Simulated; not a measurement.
# SiC (F-43m):B_C, thermodynamic levels from a 54-atom cell

Wanted: the transition levels of a substitutional impurity in SiC (F-43m), from a cell of 54 host atoms with 1 C taken out and 1 B put in.

Calculated with an electronic-structure code; place-levels on r2SCAN runs: charge-transition levels and formation energies with image-charge correction and potential alignment at the atomic sites; PAW set soft_1.

**What experiment says.**

For SiC, cubic 3C zincblende (literature value), “Insight into the structural, elastic and electronic properties of a new orthorhombic 6O-SiC polytype” (2020, pmc:7200658) quotes earlier work: band gap (indirect gap) 2.4 eV [literature value; measurement temperature and method not stated].

In doubt: warnings of the run leave room for a lower electronic state (in some of the runs), so energies may not be the lowest and differences between runs may mislead.

**1. Starting point**

The cell holds 54 atoms: 27 Si, 26 C and 1 B. Cell: a = 9.242 Å, b = 9.242 Å, c = 9.242 Å, α = 60.0°, β = 60.0°, γ = 60.0°. It derives from SiC (space group F-43m). Nearest the centre at fractional (0.417, 0.417, 0.417): B28 at 0.00 Å, Si29 at 1.89 Å, Si33 at 1.89 Å, Si45 at 1.89 Å, Si27 at 1.89 Å, C46 at 3.08 Å, C34 at 3.08 Å, C16 at 3.08 Å.

As a file:

```xyz
54
Lattice="0.0000 6.5349 6.5349 6.5349 0.0000 6.5349 6.5349 6.5349 0.0000" Properties=species:S:1:pos:R:3 pbc="T T T"
Si    0.0000    0.0000    0.0000
C     1.0891    1.0891    1.0891
Si    2.1783    2.1783    0.0000
C     3.2674    3.2674    1.0891
Si    4.3566    4.3566    0.0000
C     5.4457    5.4457    1.0891
Si    2.1783    0.0000    2.1783
C     3.2674    1.0891    3.2674
Si    4.3566    2.1783    2.1783
C     5.4457    3.2674    3.2674
Si    6.5349    4.3566    2.1783
C     7.6240    5.4457    3.2674
Si    4.3566    0.0000    4.3566
C     5.4457    1.0891    5.4457
Si    6.5349    2.1783    4.3566
C     7.6240    3.2674    5.4457
Si    8.7132    4.3566    4.3566
C     9.8023    5.4457    5.4457
Si    0.0000    2.1783    2.1783
C     1.0891    3.2674    3.2674
Si    2.1783    4.3566    2.1783
C     3.2674    5.4457    3.2674
Si    4.3566    6.5349    2.1783
C     5.4457    7.6240    3.2674
Si    2.1783    2.1783    4.3566
C     3.2674    3.2674    5.4457
Si    4.3566    4.3566    4.3566
B     5.4457    5.4457    5.4457
Si    6.5349    6.5349    4.3566
C     7.6240    7.6240    5.4457
Si    4.3566    2.1783    6.5349
C     5.4457    3.2674    7.6240
Si    6.5349    4.3566    6.5349
C     7.6240    5.4457    7.6240
Si    8.7132    6.5349    6.5349
C     9.8023    7.6240    7.6240
Si    0.0000    4.3566    4.3566
C     1.0891    5.4457    5.4457
Si    2.1783    6.5349    4.3566
C     3.2674    7.6240    5.4457
Si    4.3566    8.7132    4.3566
C     5.4457    9.8023    5.4457
Si    2.1783    4.3566    6.5349
C     3.2674    5.4457    7.6240
Si    4.3566    6.5349    6.5349
C     5.4457    7.6240    7.6240
Si    6.5349    8.7132    6.5349
C     7.6240    9.8023    7.6240
Si    4.3566    4.3566    8.7132
C     5.4457    5.4457    9.8023
Si    6.5349    6.5349    8.7132
C     7.6240    7.6240    9.8023
Si    8.7132    8.7132    8.7132
C     9.8023    9.8023    9.8023
```

Screening for the image-charge correction: ε∞ = 7.06, ε0 = 10.43, computed on the host (DFPT, PBEsol, on the r2SCAN cell), and a cell off the functional's own equilibrium shifts the ionic part.

The cell's shortest repeat is 9.2 Å.

**2. What was run first**

Levels follow from differences of total energies between charge states, each relaxed by itself.

Random displacements of about 0.05 Å break the site symmetry at the start, so that the relaxation can reach a distorted minimum if there is one. Forces are taken on a 2×2×2 shifted mesh. The cell holds 1 electron more than the neutral one, with a uniform background that keeps it neutral on the whole.

The sampling was tested on the host first: at the k-points planned (1x1x1 shifted 0.25 0.25 0.25) its energy lies 0.119 eV an atom from the dense-mesh value, so the final energies take a denser sampling.

One of the inputs; charge, spin and start change from state to state.

The input, qm1.relax/input.yaml:

```yaml
crystal:
  lattice:
    - [0.0, 2.17829624, 2.17829624]
    - [2.17829624, 0.0, 2.17829624]
    - [2.17829624, 2.17829624, 0.0]
  atoms:
    - { symbol: Si, position: [0.0, 0.0, 0.0] }
    - { symbol: C, position: [0.25, 0.25, 0.25] }
  supercell: [3, 3, 3]
  defects: [{ substitution: { at: 27, symbol: B } }]
total_charge: -1
basis:
  ecutwfc: 500
  xc_grid: 2
hamiltonian:
  xc: r2scan
  pseudopotentials: { kind: paw, paw: { folder: soft_1 } }
kpoints:
  mp_grid: { grid: [2, 2, 2], shift: [0.5, 0.5, 0.5] }
scf:
  occupations: { method: fixed }
  max_iter: 80
output:
  forces: true
  charged_corrections: { epsilon: 7.06, static_epsilon: 10.43 }
relax:
  f_tol: 0.02
  max_steps: 80
  random_displacement: { amplitude: 0.05, seed: 8433 }
checkpoint:
  write: "../qm1.relax.run"
  compress: false
  write_wavefunctions: true
  write_every: 100000
```

Launch:

```bash
$ dft run input.yaml --threads 4 --pin off --max-ram 7536MiB --backend cpu --events-out ev --progress --plain --runs-dir out
```

The run of this state that the levels use, under r2SCAN:

The input, qm1.point/input.yaml:

```yaml
crystal:
  checkpoint: "../qm1.relax.run"
  host: checkpoint
total_charge: -1
basis:
  ecutwfc: 500
  xc_grid: 2
hamiltonian:
  xc: r2scan
  pseudopotentials: { kind: paw, paw: { folder: soft_1 } }
kpoints:
  mp_grid: { grid: [2, 2, 2], shift: [0.5, 0.5, 0.5] }
scf:
  occupations: { method: fixed }
  max_iter: 80
output:
  forces: true
  eigenvalues: true
  charged_corrections:
    epsilon: 7.06
    static_epsilon: 10.43
    defect_position: [0.416667, 0.416667, 0.416667]
  eigenstates: { localisation: true }
  populations: true
  band_densities: [{ bands: [v1, v1] }, { bands: [c1, c1] }]
  write_density: true
  write_potential: true
  volumetric_format: npy
  elf: true
checkpoint:
  read: "../qm1.relax.run"
  write: "../qm1.point.run"
  compress: false
  write_wavefunctions: false
  write_every: 100000
```

Relaxations under r2SCAN at a 2×2×2 shifted mesh; times on 4 threads of Arm Neoverse V1, shared host:

| charge | moment (μB) | occupations | outcome | steps | largest displacement against the far atoms (Å) | time |
| --- | --- | --- | --- | --- | --- | --- |
| −1 | 0 | fixed | converged | 5 | 0.02 | 2 min |
| 0 | 1 | fixed | converged | 7 | 0.05 | 8 min |
| +1 | 0 | fixed | converged | 10 | 0.08 | 3.5 min |
| +1 | 2 | fixed | converged | 5 | 0.09 | 5.2 min |

Single points under r2SCAN at a 2×2×2 shifted mesh; times on 4 threads of Arm Neoverse V1, shared host:

```
charge  moment (μB)  occupations    outcome  time
    −1            0        fixed  converged  25 s
     0            1        fixed  converged  49 s
    +1            0        fixed  converged  23 s
    +1            2        fixed  converged  55 s
```

Distances (Å) from B28 to the nearest atoms after relaxation with r2SCAN:

```csv
charge,moment (μB),1.,2.,3.,4.,5.,6.
−1,0,Si 1.90,Si 1.90,Si 1.90,Si 1.90,C 3.10,C 3.10
0,1,Si 1.91,Si 1.93,Si 1.94,Si 1.96,C 3.08,C 3.08
+1,0,Si 1.91,Si 1.96,Si 1.96,Si 2.01,C 3.06,C 3.06
+1,2,Si 1.97,Si 1.97,Si 1.97,Si 1.98,C 3.09,C 3.09
```

**3. Placing the levels, r2SCAN**

A charged cell interacts with its images and the background, and its potential has another zero than the host's. place-levels removes the first by a point-charge model, screened by the static dielectric constant since the ions have relaxed around the charge, and the second by comparing potentials at atoms far from the defect.

The host is a run of the defect-free crystal in the same cutoffs, grids and k-points, so that basis and sampling errors cancel in part in the differences. The host is run in a cell of 2 atoms on a matching mesh. Its band edges are searched through the zone by a band path, so the gap is smaller than, or equal to, that on the mesh. Chemical potentials are energies per atom of C (diamond) and B (alpha-rhombohedral (B12)), run with the same functional and cutoff. Carbon is taken as diamond, which semilocal functionals can put about 0.1 eV an atom over graphite.

The input, levels.point.yaml:

```yaml
host:
  run: host.point.run
states: [qm1.point.run, q0_M1.point.run, qp1.point.run, qp1_M2.point.run]
geometry_from:
  qm1.point.run: qm1.relax.run
  q0_M1.point.run: q0_M1.relax.run
  qp1.point.run: qp1.relax.run
  qp1_M2.point.run: qp1_M2.relax.run
  host.point.run: host.relax.run
chemical_potentials:
  C:
    energy: -251.553391
    dataset: "<sha256 of the dataset>"
  B:
    energy: -156.554104
    dataset: <sha256 of the dataset>
epsilon: 7.06
static_epsilon: 10.43
vertical:
  - { from: qm1.point.run, to: qm1.point_neutral.run }
  - { from: qp1.point.run, to: qp1.point_neutral.run }
  - { from: qp1_M2.point.run, to: qp1_M2.point_neutral.run }
```

Launch:

```bash
$ dft place-levels levels.point.yaml -- --threads 4 --pin off --max-ram 7536MiB
```

Numbers of over 12 decimals in the logs are rounded to 6 here.

The log of the run:

```text
[... repeated set-up lines and file paths are left out, and long positions are rounded to six places ...]
(+1/0) 0.015 eV beneath the valence edge, in the valence band
(0/-1) 0.536 eV above the valence edge, 1.174 eV under the conduction edge
formation energy of charge +1: +2.700 eV with the Fermi level at the valence edge
formation energy of charge 0: +2.684 eV with the Fermi level at the valence edge
formation energy of charge -1: +3.221 eV with the Fermi level at the valence edge
vertical -1 to 0: no energy, since no alignment is typed
  the change from vertical[0].from (qm1.point.run) to vertical[0].to (qm1.point_neutral.run): by its potential at epsilon 7.06 it stands at 0.410 0.415 0.412, with an rms radius of about 2.8 Å (1.5 1.7 1.6 Å across the planes of the cell's vectors); [...]
vertical +1 to 0: no energy, since no alignment is typed
  the change from vertical[1].from (qp1.point.run) to vertical[1].to (qp1.point_neutral.run): by its potential at epsilon 7.06 it stands at 0.406 0.407 0.408, with an rms radius of about 3.2 Å (2.0 1.8 1.8 Å across the planes of the cell's vectors); [...]
vertical +1 to 0: no energy, since no alignment is typed
  the change from vertical[2].from (qp1_M2.point.run) to vertical[2].to (qp1_M2.point_neutral.run): by its potential at epsilon 7.06 it stands at 0.396 0.400 0.399, with an rms radius of about 2.0 Å (1.0 1.3 1.2 Å across the planes of the cell's vectors); [...]
  edges by r2scan, gap 1.710 eV; the host is sampled to repeats of 18.48 Å
  the defect's cells are sampled to repeats of 18.48 Å, like sampling
  charge +1: -23977.5959 eV with its correction of +0.107 eV, at epsilon 10.43, aligned at sites: -0.1347 eV, mean over 19 atomic sites at or beyond 4.62 Å from the defect at [0.4167, 0.4167, 0.4167], with +0.000000 for the charge's moments and without [...]
  charge 0: +0.000 eV for its dipole among its images, +0.000 omitted
  charge -1: -23958.3200 eV with its correction of +0.239 eV, at epsilon 10.43, aligned at sites: +0.0029 eV, mean over 19 atomic sites at or beyond 4.62 Å from the defect at [0.4167, 0.4167, 0.4167], with +0.000000 for the charge's moments and without [...]
  charge +1: states[3] (qp1_M2.point.run) stands 0.005 eV higher, with a moment of 2.00 μB against 0.00
  of states[2] (qp1.point.run): it parts from the run at its places by a charge that spreads by about 2 Å along one vector (1.3 Å or more is wide), by its potential at epsilon 7.06, taken for that of held ions (one typed too small widens it), where the cell [...]
  of states[1] (q0_M1.point.run): its alignment with the host at atomic sites is doubtful: the mean over the far sites moves by +0.0557 eV from their farther parts to their nearer, more than 0.05 eV. [...]
  of states[0] (qm1.point.run): it parts from the run at its places by a charge that spreads by about 1.7 Å along one vector (1.3 Å or more is wide), by its potential at epsilon 7.06, taken for that of held ions (one typed too small widens it), where the cell [...]
  of states[3] (qp1_M2.point.run): its alignment with the host at atomic sites is doubtful: the mean over the far sites moves by -0.0580 eV from their farther parts to their nearer, more than 0.05 eV. [...]
  of vertical[0].from (qm1.point.run): it parts from the run at its places by a charge that spreads by about 1.7 Å along one vector (1.3 Å or more is wide), by its potential at epsilon 7.06, taken for that of held ions (one typed too small widens it), where [...]
  of vertical[0].to (qm1.point_neutral.run): band_overlap_at_count; minimisation_begun; stability_check_not_made
  of vertical[1].from (qp1.point.run): band_overlap_at_count; of the run under geometry_from: band_overlap_at_count; [...]
  of vertical[1].to (qp1.point_neutral.run): band_overlap_at_count; stability_check_not_made
  of vertical[2].from (qp1_M2.point.run): stability_check_not_made
  of vertical[2].to (qp1_M2.point_neutral.run): it set out from the moments of a save, which an earlier run chose (saved_moments_taken); band_overlap_at_count; stability_check_not_made
```

Wall time 0.44 s (4 threads of Arm Neoverse V1, shared host).

Levels between the charges placed, in eV above the valence top:

```
        gap (eV)  (+1/0)  (0/−1)
r2SCAN      1.71   -0.02    0.54
```

Corrections by state:

| charge | moment (μB) | image terms and alignment (eV) | band filling (eV) | ε used | over the lowest of its charge, as the program ranks them, band filling apart (eV) |
| --- | --- | --- | --- | --- | --- |
| +1 | 0.0 | 0.107 | - | 10.43 | 0.000 |
| 0 | 1.0 | 0.000 | - | - | 0.000 |
| −1 | 0.0 | 0.239 | - | 10.43 | 0.000 |
| +1 | 2.0 | 0.126 | - | 10.43 | 0.005 |

The charged structures listed were also run neutral, and place-levels reads from each pair, by the potential or the spins, how wide the charge is by which they differ; that can be the carrier of either run.

```
charge  rms radius (Å)  spread where it is widest against the cell (Å)  wide from (Å)  reading
    +1             3.2                                            2.02           1.31     wide
    −1             2.8                                            1.74           1.31     wide
```

The neutral runs of these pairs need not share the spin of the lowest neutral state, and very wide values only mean spread over the cell.

From the program's caveats on the states, each cut to its opening words:

- charge +1: it parts from the run at its places by a charge that spreads by about 2 Å along one vector (1.3 Å or more is wide), by its potential at epsilon 7.06, taken for [...]
- charge +1, 0 (1 μB): filled levels lie above empty ones at the fixed electron count
- charge 0 (1 μB): its alignment with the host at atomic sites is doubtful: the mean over the far sites moves by +0.0557 eV from their farther parts to their nearer, more than [...]
- charge 0 (1 μB), +1 (2 μB): flagged: stability check not made
- charge −1: it parts from the run at its places by a charge that spreads by about 1.7 Å along one vector (1.3 Å or more is wide), by its potential at epsilon 7.06, taken [...]
- charge −1: its alignment with the host at atomic sites is doubtful: the mean over the far sites moves by +0.1546 eV from their farther parts to their nearer, more than [...]
- charge +1 (2 μB): its alignment with the host at atomic sites is doubtful: the mean over the far sites moves by -0.0580 eV from their farther parts to their nearer, more than [...]

The host's formation energy from the elements is -0.356 eV per atom; it sets how far the chemical potentials can move.

Limit set by the element alone; other compounds of these elements are not counted. Chemical potentials from the elements' reference states: C 0.00 eV, Si -0.71 eV, B 0.00 eV. Formation energies (C-rich), with the Fermi level at the valence top and at the conduction bottom (gap 1.71 eV):

```csv
charge,at valence top (eV),at conduction bottom (eV),correction included (eV)
+1,2.70,4.41,0.11
0,2.68,2.68,0.00
−1,3.22,1.51,0.24
```

```csv
Fermi level (eV),lowest formation energy (eV)
0.00,2.68
0.16,2.68
0.31,2.68
0.47,2.68
0.62,2.60
0.78,2.44
0.93,2.29
1.09,2.13
1.24,1.98
1.40,1.82
1.55,1.67
1.71,1.51
```

Limit set by the element alone; other compounds of these elements are not counted. Chemical potentials from the elements' reference states: Si 0.00 eV, C -0.71 eV, B 0.00 eV. Formation energies (Si-rich), with the Fermi level at the valence top and at the conduction bottom (gap 1.71 eV):

```csv
charge,at valence top (eV),at conduction bottom (eV),correction included (eV)
+1,1.99,3.70,0.11
0,1.97,1.97,0.00
−1,2.51,0.80,0.24
```

(Fermi level (eV), lowest formation energy (eV)): (0.00, 1.97), (0.16, 1.97), (0.31, 1.97), (0.47, 1.97), (0.62, 1.89), (0.78, 1.73), (0.93, 1.58), (1.09, 1.42), (1.24, 1.27), (1.40, 1.11), (1.55, 0.95), (1.71, 0.80)

**4. Results**

* gap of the host: 1.71 eV (r2SCAN)
* level (plus 1/0): 0.02 eV below the valence top
* level (0/minus 1): 0.54 eV above the valence top
* lowest of the charges placed, just above the valence top (0.02 eV): 0
* lowest of the charges placed, just below the conduction bottom (0.02 eV): −1
* lowest formation energy at mid-gap of the charges run, C-rich: 2.37 eV
* lowest formation energy at mid-gap of the charges run, Si-rich: 1.65 eV

Of the charges placed (−1, 0 and +1), the lowest changes at 0.54 eV (0/−1) above the valence top, in a gap of 1.71 eV. (+1/0) lies 0.02 eV from a band edge, less than the doubt on such levels. Charges below −1 were not placed, so these runs say nothing of levels that involve them. States placed: +1 at 0 μB and 2 μB; 0 at 1 μB; −1 at 0 μB. Other spin states or structures, where not listed, weren't placed. B is taken at its element; compounds, which aren't counted here, bound the chemical potentials and would shift these formation energies. The program doubts the alignment of potentials for at least one state, a sign that the cell is small. What this leaves open: r2SCAN makes the gap too small and tends to spread out bound carriers.

Calculation against experiment:

```
                             quantity  measured           r2SCAN
band gap (least gap of the host) (eV)       2.4  1.71 (-0.69 eV)
```

Measured values from pmc:7200658 (2020).

**Verdict.** The band gap is off by -0.69 eV. Local and semilocal functionals usually give gaps below the measured ones. Zero-point and thermal motion shift the measured gap.

[Logs are printed without paths, hosts, clocks, repeated set-up lines and the standing remarks that a program may print on its own settings, such as how far it seeks lower states.]

[Hosts, paths, dates, database ids (printed as entryN), source tags and the programs' standing remarks are cut or masked in the printed files.]

[Where a table of states has a column of steps, it counts the stored structures, which are thinned; the runs took as many ionic steps or more.]

[A defect's name tells the site on which it was built; relaxed atoms can leave that site.]

[For some hosts the program warned that the k-mesh of the response run may be too coarse for force constants and the static dielectric constant; such warnings are not shown here.]
